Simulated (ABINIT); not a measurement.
**Beyond one shot: MgO (Fm-3m)**

How far does self-consistency move the gap of MgO (Fm-3m)?

Main program and level: ABINIT 10.8.3; PBE and many-body steps on it, plane waves.

**The experiments to reproduce.**

- Gap 7.83 eV: literature experimental gap; bulk crystal (quoted in “Electronic structure of alkaline earth and post-transition metal oxides”, 2009, arxiv:0908.1581).

## (1) Starting point

It takes space group Fm-3m (No. 225, cubic). Conventional cell: a = 4.194 Å, b = 4.194 Å, c = 4.194 Å, α = 90.00°, β = 90.00°, γ = 90.00°. Mg has 6 O at 2.10 Å nearest. Nearest to O lie 6 Mg at 2.10 Å. Farther neighbours and most contacts between anions are not listed.

The cell and positions are those that the Materials Project relaxed with its own functionals (PBE, PBE+U or r2SCAN), kept fixed.

## (2) Empty states on the mesh, 4×4×4 mesh, 34 bands

This step: ABINIT 10.8.3; DFT, PBE, plane waves, norm-conserving pseudopotentials.

The sums over transitions need many empty states on a uniform mesh; this step solves for them.

run.abi reads:

```
acell 3*1.0 Angstrom
rprim 
  -0.000000000000 2.097001392700 2.097001392700
  2.097001392700 0.000000000000 2.097001392700
  2.097001392700 2.097001392700 0.000000000000
ntypat 2
znucl 12 8
natom 2
typat 1 2
xred 
  0.000000000000 0.000000000000 0.000000000000
  0.500000000000 0.500000000000 0.500000000000
pp_dirpath "pseudos"
pseudos "Mg.upf, O.upf"
ecut 38
ngkpt 4 4 4
nshiftk 1
shiftk 0 0 0
kptopt 1
chksymbreak 0
iscf -2
irdden 1
istwfk *1
nband 34
nbdbuf 4
tolwfr 1e-09
nstep 60
prtvol 0
indata_prefix "in"
outdata_prefix "out"
tmpdata_prefix "tmp"
```

Launch:

```console
OMP_NUM_THREADS=1 mpirun -n 4 abinit run.abi > log
```

Numbers of over 12 decimals in the logs are rounded to 6 here.

The log of the run:

```text
.Version 10.8.3 of ABINIT. v10.8.2 released Aug 2026.

 Symmetries : space group Fm -3 m (#225); Bravais cF (face-center cubic)
[... echo of the input left out ...]
== DATASET  1 ==================================================================
-   mpi_nproc: 4, omp_nthreads: 1 (-1 if OMP is not activated)

--- !DatasetInfo
iteration_state: {dtset: 1, }
dimensions: {natom: 2, nkpt: 8, mband: 34, nsppol: 1, nspinor: 1, nspden: 1, mpw: 1411, }
cutoff_energies: {ecut:  38.0, pawecutdg:  -1.0, }
[...]
1.08114    1.08114    1.59906    1.59906    1.59906    1.62719    2.05588    2.05588
   2.05588    2.25286    2.25286    2.28687    2.28687    2.28687    2.43490    2.62740
   2.62740    2.87076
 prteigrs : prtvol=0 or 1, do not print more k-points.

== END DATASET(S) ==============================================================
================================================================================

 -outvars: echo values of variables after computation  --------
            nband          34
             nkpt           8
          spgroup         225
 [... the other variables as echoed above ...]

 Calculation completed.
```

Wall time 2.6 s (4 MPI ranks of Intel Xeon Platinum 8488C (Sapphire Rapids), shared host); peak memory 0.07 GiB; 9.4 s of CPU time.

Numbers from this step:

```yaml
gap: 4.895 eV
k_of_the_valence_top: 0, 0, 0
k_of_the_conduction_bottom: 0, 0, 0
least_direct_gap: 4.895 eV
k_points_computed: 8
lowest_point_of_the_top_converged_band_above_the_valence_top: 54.3226 eV
```

On this mesh the gap is 4.895 eV.

The density comes from a self-consistent run that is not shown.

## (3) Screening, 4×4×4 mesh, 30 bands, screening to 130.6 eV

The RPA dielectric matrix is built and inverted for each q.

This step: RPA screening on PBE, plane waves, norm-conserving pseudopotentials.

run.abi: that of step 2 with these lines changed.

```diff
@@ -20,10 +20,11 @@
 chksymbreak 0
-iscf -2
-irdden 1
 istwfk *1
-nband 34
-nbdbuf 4
-tolwfr 1e-09
-nstep 60
-prtvol 0
+occopt 1
+irdwfk 1
+optdriver 3
+nband 30
+ecuteps 4.8
+inclvkb 2
+awtr 1
+symchi 1
 indata_prefix "in"
```

The log of the run:

```text
.Version 10.8.3 of ABINIT. v10.8.2 released Aug 2026.

 Symmetries : space group Fm -3 m (#225); Bravais cF (face-center cubic)
[... echo of the input left out ...]
== DATASET  1 ==================================================================
-   mpi_nproc: 4, omp_nthreads: 1 (-1 if OMP is not activated)

--- !DatasetInfo
iteration_state: {dtset: 1, }
dimensions: {natom: 2, nkpt: 8, mband: 30, nsppol: 1, nspinor: 1, nspden: 1, mpw: 1411, }
cutoff_energies: {ecut:  38.0, pawecutdg:  -1.0, }
electrons: {nelect:   1.60000000E+01, charge:   0.00000000E+00, occopt:   1.00000000E+00, tsmear:   1.00000000E-02, }

 SCREENING: Calculation of the susceptibility and dielectric matrices

 Based on a program developped by R.W. Godby, V. Olevano, G. Onida, and L. Reining.
 Incorporated in ABINIT by V. Olevano, G.-M. Rignanese, and M. Torrent.
.Using double precision arithmetic ; gwpc =  8

[... cell and pseudopotentials left out ...]
--------------------------------------------------------------------------------

 ==== K-mesh for the wavefunctions ====
 Number of points in the irreducible wedge :     8
[... list of points left out ...]
 Together with 48 symmetry operations and time-reversal symmetry
 yields    64 points in the full Brillouin Zone.

 ==== Q-mesh for the screening function ====
 Number of points in the irreducible wedge :     8
[... list of points left out ...]
 Together with 48 symmetry operations and time-reversal symmetry
 yields    64 points in the full Brillouin Zone.

 setmesh: FFT mesh size selected  =    24x   24x   24
          total number of points  =        13824

 vcoul_init : cutoff-mode = AUXILIARY_FUNCTION
 q-points for optical limit:   1
     1)      0.000010    0.000020    0.000030

- screening: taking advantage of time-reversal symmetry
- Maximum band index for partially occupied states nbvw = 8
- Remaining bands to be divided among processors   nbcw = 22
- Number of bands treated by each node ~5

 Number of electrons calculated from density =   16.0000; Expected =   16.0000
 average of density, n =  0.128557
 r_s =    1.2291
 omega_plasma =   34.5863 [eV]

 calculating chi0 at frequencies [eV] :
  1    0.000000E+00    0.000000E+00
  2    0.000000E+00    3.458631E+01

--------------------------------------------------------------------------------
  q-point number  1        q = ( 0.000000, 0.000000, 0.000000) [r.l.u.]
--------------------------------------------------------------------------------
[... chi0 elements left out ...]
 For q-point:  0.000010 0.000020 0.000030
  dielectric constant =   3.1594
  dielectric constant without local fields =   3.3600

  Average fulfillment of the sum rule on Im[epsilon] for q-point    1 :     32.27  [%]
[... wings left out ...]
  q-point number  2        q = ( 0.250000, 0.000000, 0.000000) [r.l.u.]
--------------------------------------------------------------------------------
[... chi0 elements left out ...]
  Average fulfillment of the sum rule on Im[epsilon] for q-point    2 :     50.74  [%]

 [... 6 further q-points ...]
```

Wall time 3.6 s (4 MPI ranks); peak memory 0.4 GiB.

This step gave:

| Item | Value |
| --- | --- |
| ε∞ with local fields, on this mesh, along the program's q direction | 3.159 |
| the same without local fields | 3.36 |
| plasma frequency | 34.59 eV |
| plane waves in the screening matrix | 59 |

Local fields lower ε∞ by 6 %. On a Γ-centred mesh this coarse the value itself is usually too large, while a short band sum pulls it down.

## (4) G0W0

The self-energy is evaluated for the states that the input lists, and the levels follow from it, in one-shot runs by the linearised quasiparticle equation.

This step: G0W0 on PBE, plane waves, norm-conserving pseudopotentials.

run.abi: that of step 3 with these lines changed.

```diff
@@ -23,8 +23,15 @@
 irdwfk 1
-optdriver 3
+optdriver 4
 nband 30
+gwcalctyp 0
+ecutsigx 38
+symsigma 1
+nkptgw 1
+kptgw 
+  0.0000000000 0.0000000000 0.0000000000
+bdgw 
+  6 12
 ecuteps 4.8
-inclvkb 2
-awtr 1
-symchi 1
+irdscr 1
+ppmodel 1
 indata_prefix "in"
```

The log of the run:

```text
.Version 10.8.3 of ABINIT. v10.8.2 released Aug 2026.

 Symmetries : space group Fm -3 m (#225); Bravais cF (face-center cubic)
[... echo of the input left out ...]
== DATASET  1 ==================================================================
-   mpi_nproc: 4, omp_nthreads: 1 (-1 if OMP is not activated)

--- !DatasetInfo
iteration_state: {dtset: 1, }
dimensions: {natom: 2, nkpt: 8, mband: 30, nsppol: 1, nspinor: 1, nspden: 1, mpw: 1411, }
cutoff_energies: {ecut:  38.0, pawecutdg:  -1.0, }
electrons: {nelect:   1.60000000E+01, charge:   0.00000000E+00, occopt:   1.00000000E+00, tsmear:   1.00000000E-02, }

 SIGMA: Calculation of the GW corrections

 Based on a program developped by R.W. Godby, V. Olevano, G. Onida, and L. Reining.
 Incorporated in ABINIT by V. Olevano, G.-M. Rignanese, and M. Torrent.
.Using double precision arithmetic ; gwpc =  8

[... cell and pseudopotentials left out ...]
--------------------------------------------------------------------------------

 ==== K-mesh for the wavefunctions ====
 Number of points in the irreducible wedge :     8
[... list of points left out ...]
 Together with 48 symmetry operations and time-reversal symmetry
 yields    64 points in the full Brillouin Zone.

 ==== Q-mesh for screening function ====
 Number of points in the irreducible wedge :     8
[... list of points left out ...]
 Together with 48 symmetry operations and time-reversal symmetry
 yields    64 points in the full Brillouin Zone.

 vcoul_init : cutoff-mode = AUXILIARY_FUNCTION
 q-points for optical limit:   1
     1)      0.000010    0.000020    0.000030
 setmesh: FFT mesh size selected  =    32x   32x   32
          total number of points  =        32768

 Number of electrons calculated from density =   16.0000; Expected =   16.0000
 average of density, n =  0.128557
 r_s =    1.2291
 omega_plasma =   34.5863 [eV]

 === KS Band Gaps ===
  >>>> For spin  1
   Minimum direct gap =   4.8948 [eV], located at k-point      :   0.0000  0.0000  0.0000
   Fundamental gap    =   4.8948 [eV], Top of valence bands at :   0.0000  0.0000  0.0000
                                       Bottom of conduction at :   0.0000  0.0000  0.0000
 SIGMA fundamental parameters:
 PLASMON POLE MODEL  1
 number of plane-waves for SigmaX                 1411
 number of plane-waves for SigmaC and W             59
 number of plane-waves for wavefunctions          1411
 number of bands                                    30
 number of independent spin polarizations            1
 number of spinorial components                      1
 number of k-points in IBZ                           8
 number of q-points in IBZ                           8
 number of symmetry operations                      48
 number of k-points in BZ                           64
 number of q-points in BZ                           64
 number of frequencies for dSigma/dE                 9
 frequency step for dSigma/dE [eV]                0.25
 number of omega for Sigma on real axis              0
 max omega for Sigma on real axis  [eV]           0.00
 zcut for avoiding poles [eV]                     0.10

 EPSILON^-1 parameters (SCR file):
 dimension of the eps^-1 matrix on file             59
 dimension of the eps^-1 matrix used                59
 number of plane-waves for wavefunctions          1411
 number of bands                                    30
 number of q-points in IBZ                           8
 number of frequencies                               2
 number of real frequencies                          1
 number of imag frequencies                          1

 matrix elements of self-energy operator (all in [eV])

 Perturbative Calculation

--- !SelfEnergy_ee
iteration_state: {dtset: 1, }
kpoint     : [   0.000,    0.000,    0.000, ]
spin       : 1
KS_gap     :    4.895
QP_gap     :    7.002
Delta_QP_KS:    2.108
data: !SigmaeeData |
     Band     E0 <VxcDFT>   SigX SigC(E0)      Z dSigC/dE  Sig(E)    E-E0       E
        6   4.841 -20.158 -25.612   4.432   0.811  -0.233 -20.987  -0.829   4.012
        7   4.841 -20.158 -25.612   4.432   0.811  -0.233 -20.987  -0.829   4.012
        8   4.841 -20.158 -25.612   4.432   0.811  -0.233 -20.987  -0.829   4.012
        9   9.736 -13.556  -8.781  -3.284   0.857  -0.167 -12.278   1.278  11.014
       10  20.877  -9.636  -3.703  -4.159   0.869  -0.151  -8.094   1.542  22.419
       11  20.877  -9.636  -3.703  -4.159   0.869  -0.151  -8.094   1.542  22.419
       12  20.877  -9.636  -3.703  -4.159   0.869  -0.151  -8.094   1.542  22.419

== END DATASET(S) ==============================================================
================================================================================

 -outvars: echo values of variables after computation  --------
           etotal      0.0000000000E+00
            nband          30
             nkpt           8
          spgroup         225
 [... the other variables as echoed above ...]

 Calculation completed.
```

The job ended after 2 s (4 MPI ranks; peak memory 0.11 GiB; 7.1 s of CPU time).

Numbers from this step:

- G0W0 gap on the points computed: 7.002 eV
- starting gap on the mesh: 4.895 eV
- k of the valence top: 0, 0, 0
- k of the conduction bottom: 0, 0, 0
- Z at the valence top: 0.811
- Z at the conduction bottom: 0.857
- least direct G0W0 gap on the computed points: 7.002 eV

The gap on the mesh goes from 4.89 eV to 7.00 eV, a correction of +2.11 eV.

## (5) evGW0, cycle 1

This step: evGW0 on PBE, plane waves, norm-conserving pseudopotentials.

run.abi: that of step 4 with these lines changed.

```diff
@@ -25,10 +25,24 @@
 nband 30
-gwcalctyp 0
+gwcalctyp 10
 ecutsigx 38
 symsigma 1
-nkptgw 1
+nkptgw 8
 kptgw 
   0.0000000000 0.0000000000 0.0000000000
+  0.2500000000 0.0000000000 0.0000000000
+  0.5000000000 0.0000000000 0.0000000000
+  0.2500000000 0.2500000000 0.0000000000
+  0.5000000000 0.2500000000 0.0000000000
+  -0.2500000000 0.2500000000 0.0000000000
+  0.5000000000 0.5000000000 0.0000000000
+  -0.2500000000 0.5000000000 0.2500000000
 bdgw 
-  6 12
+  1 18
+  1 18
+  1 18
+  1 18
+  1 18
+  1 18
+  1 18
+  1 18
 ecuteps 4.8
```

The log of the run:

```text
.Version 10.8.3 of ABINIT. v10.8.2 released Aug 2026.

 Symmetries : space group Fm -3 m (#225); Bravais cF (face-center cubic)
[... echo of the input left out ...]
== DATASET  1 ==================================================================
-   mpi_nproc: 4, omp_nthreads: 1 (-1 if OMP is not activated)

--- !DatasetInfo
iteration_state: {dtset: 1, }
dimensions: {natom: 2, nkpt: 8, mband: 30, nsppol: 1, nspinor: 1, nspden: 1, mpw: 1411, }
cutoff_energies: {ecut:  38.0, pawecutdg:  -1.0, }
electrons: {nelect:   1.60000000E+01, charge:   0.00000000E+00, occopt:   1.00000000E+00, tsmear:   1.00000000E-02, }

 SIGMA: Calculation of the GW corrections

 Based on a program developped by R.W. Godby, V. Olevano, G. Onida, and L. Reining.
 Incorporated in ABINIT by V. Olevano, G.-M. Rignanese, and M. Torrent.
.Using double precision arithmetic ; gwpc =  8

[... cell and pseudopotentials left out ...]
--------------------------------------------------------------------------------

 ==== K-mesh for the wavefunctions ====
 Number of points in the irreducible wedge :     8
[... list of points left out ...]
 Together with 48 symmetry operations and time-reversal symmetry
 yields    64 points in the full Brillouin Zone.

 ==== Q-mesh for screening function ====
 Number of points in the irreducible wedge :     8
[... list of points left out ...]
 Together with 48 symmetry operations and time-reversal symmetry
 yields    64 points in the full Brillouin Zone.

 vcoul_init : cutoff-mode = AUXILIARY_FUNCTION
 q-points for optical limit:   1
     1)      0.000010    0.000020    0.000030
 setmesh: FFT mesh size selected  =    32x   32x   32
          total number of points  =        32768

 Number of electrons calculated from density =   16.0000; Expected =   16.0000
[...]
QP_gap     :   12.853
Delta_QP_KS:    2.257
data: !SigmaeeData |
     Band     E_DFT   <VxcDFT>   E(N-1)  <Hhartree>   SigX  SigC[E(N-1)]    Z     dSigC/dE  Sig[E(N)]  DeltaE  E(N)_pert E(N)_diago
[...]
--- !SelfEnergy_ee
iteration_state: {dtset: 1, }
kpoint     : [  -0.250,    0.500,    0.250, ]
spin       : 1
KS_gap     :   13.551
QP_gap     :   16.752
Delta_QP_KS:    3.201
data: !SigmaeeData |
     Band     E_DFT   <VxcDFT>   E(N-1)  <Hhartree>   SigX  SigC[E(N-1)]    Z     dSigC/dE  Sig[E(N)]  DeltaE  E(N)_pert E(N)_diago
[...]
17    37.224    -9.818    37.224    47.043    -2.489    -5.585     0.745    -0.342    -8.518     1.300    38.525    38.969
       18    39.575   -11.397    39.575    50.973    -3.947    -5.249     0.570    -0.755   -10.143     1.254    40.830    41.777

 New Fermi energy :        2.764626E-01 Ha ,    7.522930E+00 eV
 New Exchange energy :    -1.097775E+01 Ha ,   -2.987197E+02 eV

 === QP Band Gaps ===
  >>>> For spin  1
   Minimum direct gap =   7.4088 [eV], located at k-point      :   0.0000  0.0000  0.0000
   Fundamental gap    =   7.4088 [eV], Top of valence bands at :   0.0000  0.0000  0.0000
                                       Bottom of conduction at :   0.0000  0.0000  0.0000

 writing QP data on file : out_QPS

 Convergence of QP corrections
 >>>>> For spin  1 <<<<<
.  kptgw no:  1; Maximum DeltaE = (  -6.538   0.087) for band index:  3
.  kptgw no:  2; Maximum DeltaE = (  -6.797   0.052) for band index:  3
.  kptgw no:  3; Maximum DeltaE = (  -7.098   0.201) for band index:  2
[...]
.  kptgw no:  7; Maximum DeltaE = (  -6.691   0.099) for band index:  4
.  kptgw no:  8; Maximum DeltaE = (  -7.033   0.161) for band index:  3

== END DATASET(S) ==============================================================
================================================================================

 -outvars: echo values of variables after computation  --------
           etotal      0.0000000000E+00
            nband          30
             nkpt           8
          spgroup         225
 [... the other variables as echoed above ...]

 Calculation completed.
```

It took 11 s on 4 MPI ranks; peak memory 0.7 GiB; 43 s of CPU time.

This step gave:

| Property | Result |
| --- | --- |
| quasiparticle gap on the mesh | 7.408 eV |
| gap of the density functional on the mesh | 4.895 eV |
| k of the valence top | 0, 0, 0 |
| k of the conduction bottom | 0, 0, 0 |
| Z at the valence top | 0.811 |
| Z at the conduction bottom | 0.857 |
| least direct quasiparticle gap on the computed points | 7.408 eV |

Against G0W0 in ABINIT (4×4×4 mesh, 30 bands, screening to 130.6 eV, Godby-Needs plasmon pole), the gap moves by +0.406 eV. This first cycle still uses the starting levels; it takes the full correction, at all points of the mesh, and its linearised value is 7.002 eV.

## (6) evGW0, cycle 2

The corrected levels of the last cycle go back in.

run.abi: that of step 5 with these lines changed.

```diff
@@ -50,2 +50,3 @@
 ppmodel 1
+irdqps 1
 indata_prefix "in"
```

The log of the run:

```text
.Version 10.8.3 of ABINIT. v10.8.2 released Aug 2026.

 Symmetries : space group Fm -3 m (#225); Bravais cF (face-center cubic)
[... echo of the input left out ...]
== DATASET  1 ==================================================================
-   mpi_nproc: 4, omp_nthreads: 1 (-1 if OMP is not activated)

--- !DatasetInfo
iteration_state: {dtset: 1, }
dimensions: {natom: 2, nkpt: 8, mband: 30, nsppol: 1, nspinor: 1, nspden: 1, mpw: 1411, }
cutoff_energies: {ecut:  38.0, pawecutdg:  -1.0, }
[...]
.  kptgw no:  3; Maximum DeltaE = (   2.995   2.616) for band index:  1
[...]
.  kptgw no:  7; Maximum DeltaE = (  -7.125   3.716) for band index:  1
.  kptgw no:  8; Maximum DeltaE = (  -2.024  -0.063) for band index:  1

== END DATASET(S) ==============================================================
================================================================================

 -outvars: echo values of variables after computation  --------
           etotal      0.0000000000E+00
            nband          30
             nkpt           8
          spgroup         225
 [... the other variables as echoed above ...]

 Calculation completed.
```

Elapsed: 11 s, on 4 MPI ranks; peak memory 0.7 GiB; 44 s of CPU time.

This step gave:

```
quasiparticle gap on the mesh                         : 7.348 eV
gap of the density functional on the mesh             : 4.895 eV
k of the valence top                                  : 0, 0, 0
k of the conduction bottom                            : 0, 0, 0
least direct quasiparticle gap on the computed points : 7.348 eV
```

Against the cycle before, the gap moves by −0.060 eV.

[end of part 1 of 3]

[Paths, hosts, dates, memory and timing lines, banners, echoed tables and standing remarks are left out of the program output.]

[Logs are printed without paths, hosts, clocks, repeated set-up lines and the standing remarks that a program may print on its own settings, such as how far it seeks lower states.]

[Runs of the session that timed out or met a known fault of the program may be left out.]

[Hosts, paths, dates, database ids (printed as entryN), source tags and the programs' standing remarks are cut or masked in the printed files.]

[G0W0 gaps are taken among the corrected bands and points alone; a level outside them can change the order at an edge.]

[Where the unnamed code stands beside ABINIT at settings called matched, ABINIT's density can come from a denser mesh and the files from another edition; pairs whose starting gaps differed by over 0.03 eV were left out, so agreement reads better than it is.]
